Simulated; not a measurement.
# MgSc2S4 (Fd-3m): V_Mg-Te_S, q = −2, part 2 of 2

One charge state (−2) of a complex in MgSc2S4 (Fd-3m), run in a cell of 56 host atoms with 1 site emptied and Te put on another atom's site.

Plane-wave PAW DFT, PBEsol; relaxation and single points of a defect supercell at fixed charge in a uniform background.

So far: Starting point; Relaxing the atoms, PBEsol.

## (3) Single point

Level of this step: plane-wave PAW DFT, PBEsol; single point of a charged defect supercell on the structure relaxed with PBEsol.

The relaxed structure is kept and the sampling changed to a 2×2×2 shifted mesh. This run also reports how far each state near the gap is spread.

The sampling is now a 2×2×2 shifted mesh.

The input, qm2.point/input.yaml:

```yaml
crystal:
  checkpoint: "../qm2.relax.run"
  host: checkpoint
total_charge: -2
basis:
  ecutwfc: 420
  xc_grid: 2
hamiltonian:
  xc: pbesol
kpoints:
  mp_grid: { grid: [2, 2, 2], shift: [0.5, 0.5, 0.5] }
scf:
  occupations: { method: fermi_dirac, width: 0.01 }
  max_iter: 80
output:
  forces: true
  eigenvalues: true
  charged_corrections:
    epsilon: 6.61
    static_epsilon: 15.67
    defect_position: [0.316541, 0.683459, 0.683459]
  eigenstates: { localisation: true }
  populations: true
checkpoint:
  read: "../qm2.relax.run"
  write: "../qm2.point.run"
  compress: false
  write_wavefunctions: false
  write_every: 100000
```

Run with:

```bash
$ dft run input.yaml --threads 4 --pin off --max-ram 14131MiB --backend cpu --events-out ev --progress --plain --runs-dir out
```

Numbers of over 12 decimals in the logs are rounded to 6 here.

What it wrote:

```text
[...]
crystal.checkpoint: the structure is that of <dir>, a `relax` run, at its step 5: its result, under pbesol at a charge of -2 e; 55 atoms read, 0 with a starting moment; crystal.structure_sha256 for this input is
[...]
Crystal: 55 atoms, lattice volume = 1184.527 Å³
Basis set: ecut = 420 eV, 23031 PW (Γ), exchange–correlation on 144×144×144 points (8 copies of the dense FFT grid, shifted against one another)
Bands: 280, of which v1, the nominal top of the filled ones, is band 225 counted from 1 (224 counted from 0)
Symmetry: 1 space group operations
[...]
k-points: 4 of 8 (time reversal used)
[...]
Stability of the state it starts from, as read at its close in the unpolarized treatment: not read negative (Ritz values of 1 − χ₀K, real part plus size of imaginary part, from 1.1 to 1.2, by its mixing steps under no symmetry)
[...]
iter 1 solved again at ethr=1.57e-6 eV; its pass at ethr=3.10e-3 eV (dr2=7.09e-3 eV) is discarded
[...]
SCF iter   7: F=-81583.514696 eV  HF=-81583.514696 eV  |F-HF|=7.63e-9  |Δ(HF+E_count)|=   1.10e-7  Δρ=1.20e-6  dr2=3.38e-8  ethr=2.22e-11  ⟨swp⟩=9.0  Hψ=4825  notcnv=0
SCF 1 converged in 7 iterations: F = -81583.514696 eV  dr2 = 3.38e-8
[...]
SCF converged after 7 iterations
Free energy (F): -81583.514696 eV
[...]
Internal energy: -81583.514696 eV  (E = F + TS)
E sigma→0 (E₀):  -81583.514696 eV
Fermi energy:    7.008168 eV
[...]
--- Forces (eV/Å), atoms counted from 1 ---
  atom   1  Mg    -0.00585089     0.01057383     0.00798330
  atom   2  Mg    -0.00673990    -0.00749061    -0.01153369
  [... 8 atoms left out ...]
  atom  11  Sc    -0.04046308     0.00869331     0.00725926
  atom  12  Sc    -0.00235394    -0.01451280    -0.01961828
  [... 4 atoms left out ...]
  atom  17  Sc    -0.00712895    -0.02229516    -0.01279161
  [... 7 atoms left out ...]
  atom  25  Te    -0.03550938    -0.01728939    -0.01255819
  [... 11 atoms left out ...]
  atom  37  S      0.03026217     0.00067636    -0.01755949
  [... 3 atoms left out ...]
  atom  41  S      0.00290748     0.02760859     0.02473770
  [... 2 atoms left out ...]
  atom  44  S      0.00495100    -0.02332349    -0.00531419
  [... 4 atoms left out ...]
  atom  49  S      0.00608361     0.00197371    -0.02541852
  [... 1 atom left out ...]
  atom  51  S      0.01115866     0.00007451    -0.02352869
  [... 1 atom left out ...]
  atom  53  S      0.02633299    -0.01387909     0.00025535
  [... 2 atoms left out ...]
  max |Σ_I F_I| component: 4.63e-5 eV/Å
--- Charged-cell corrections in eV (Makov–Payne, q = -2.000 e, ε = 6.610 of the electrons, 15.670 with the ions) ---
[...]
E_corr1          = +1.168343  (monopole, q²α_M/2εL)
  F Makov-Payne    = n/a  (the rows are of the electrons' constant alone; dft place-levels tells what screens the charge)
[...]
--- Band table (eV) ---
[...]
[... further k-points left out ...]
--- Löwdin populations: 55 sites ---
  site symbol       q [e]
     0     Mg      8.5645
     1     Mg      8.5649
  [... 8 atoms left out ...]
    10     Sc     10.2552
    11     Sc     10.2548
  [... 4 atoms left out ...]
    16     Sc     10.2551
  [... 7 atoms left out ...]
    24     Te     16.3583
  [... 11 atoms left out ...]
    36      S      6.4897
  [... 3 atoms left out ...]
    40      S      6.4903
  [... 2 atoms left out ...]
    43      S      6.7326
  [... 4 atoms left out ...]
    48      S      6.7328
  [... 1 atom left out ...]
    50      S      6.7325
  [... 1 atom left out ...]
    52      S      6.4898
  [... 2 atoms left out ...]
  spilling = 0.005054 (of n_electrons = 450.000000)
```

Elapsed: 3.6 min, on 4 threads of AMD EPYC 7571, shared host; peak memory 5.7 GiB; 13 min of CPU time.

Under PBEsol at a 2×2×2 shifted mesh the largest force component on this structure is 0.04 eV/Å.

States next to the filling edge at the first k-point, on the run's own zero (eigenstates.tsv). The participation number counts the atoms that a state is spread over, of 55; bands count from 0.

```
spin  band  energy (eV)  occupation  participation  largest share on  share
both   219        5.514        2.00           27.0               S37   0.08
both   220        5.675        2.00           25.8               S41   0.10
both   221        5.678        2.00           26.7              Te25   0.07
both   222        5.979        2.00            4.6              Te25   0.45
both   223        6.195        2.00            7.3              Te25   0.34
both   224        6.198        2.00            7.4              Te25   0.34
both   225        7.793        0.00           28.6              Sc10   0.08
both   226        7.884        0.00           25.8              Sc22   0.09
both   227        7.888        0.00           26.7              Sc14   0.08
both   228        8.079        0.00           29.8              Sc12   0.07
both   229        8.117        0.00           28.9              Sc23   0.07
```

Under PBEsol at the first k-point of a 2×2×2 shifted mesh, the highest filled state is spread over 7 of 55 atoms, and the lowest empty one, 1.60 eV above it, is spread over 29 of 55 atoms.

Valence electrons by atom (Löwdin), nearest atoms first, with the excess over far atoms of the same element, which can also hold differences between inequivalent host sites (the log counts sites from 0):

```csv
atom,distance from the centre (Å),electrons,excess
Te25,0.79,16.358,-
S41,3.05,6.490,-0.236
S53,3.08,6.490,-0.236
S37,3.08,6.490,-0.237
Sc12,3.38,10.255,0.044
Sc17,3.38,10.255,0.045
Sc11,3.40,10.255,0.045
S49,3.96,6.733,0.007
```

From the caveats of place-levels on the PBEsol run of this state at a 2×2×2 shifted mesh, each cut to its opening words:

- charge −2: it parts from the run at its places by a charge that spreads by about 2.6 Å along one vector (1.8 Å or more is wide), by its potential at epsilon 6.61, taken [...]

## (4) What came out

```yaml
charge: −2
total_moment: none, the run has no spin polarisation
energy_gained_in_the_first_finished_relaxation_of_this_state_as_set_up: 1.81 eV, from the randomly displaced start
largest_displacement_from_the_ideal_sites: 0.43 Å
atoms_nearest_to_the_centre: Te 0.79, S 3.05, S 3.08, S 3.08, Sc 3.38, Sc 3.38, Sc 3.40 Å
highest_filled_state_at_the_first_k_point: spread over 7 of 55 atoms
lowest_empty_state_at_the_first_k_point: 1.60 eV above it, spread over 29 of 55 atoms
```

In words: At charge −2 the cell relaxes by 1.81 eV from its start (a figure that depends in part on that start) in its first finished relaxation; after the last one (PBEsol) atoms stand up to 0.43 Å from the ideal sites; at the first k-point the highest filled state is spread over 7 of 55 atoms and the lowest empty one lies 1.60 eV above it. place-levels (PBEsol) holds charge −2 at 0 μB (lowest) and 2 μB (1.41 eV over the lowest), and puts (−1/−2) at 0.63 eV and (−2/−3) at 1.47 eV (with band filling) above the valence top, with a gap of 1.46 eV. The energy fell by 1.811 eV from the randomly displaced start; against the sites as typed, Te25 ends farthest off, by 0.43 Å. Against a neutral run at the same places, place-levels reads the difference in charge as wide (2.63 Å where it is widest against the cell, wide from 1.83 Å); the carrier so read can be that of either run. What this leaves open: PBEsol makes the gap too small and tends to spread out bound carriers; spin–orbit coupling, which can matter with heavy atoms, is left out.

[Logs are printed without paths, hosts, clocks, repeated set-up lines and the standing remarks that a program may print on its own settings, such as how far it seeks lower states.]

[Hosts, paths, dates, database ids (printed as entryN), source tags and the programs' standing remarks are cut or masked in the printed files.]

[A defect's name tells the site on which it was built; relaxed atoms can leave that site.]

[For some hosts the program warned that the k-mesh of the response run may be too coarse for force constants and the static dielectric constant; such warnings are not shown here.]
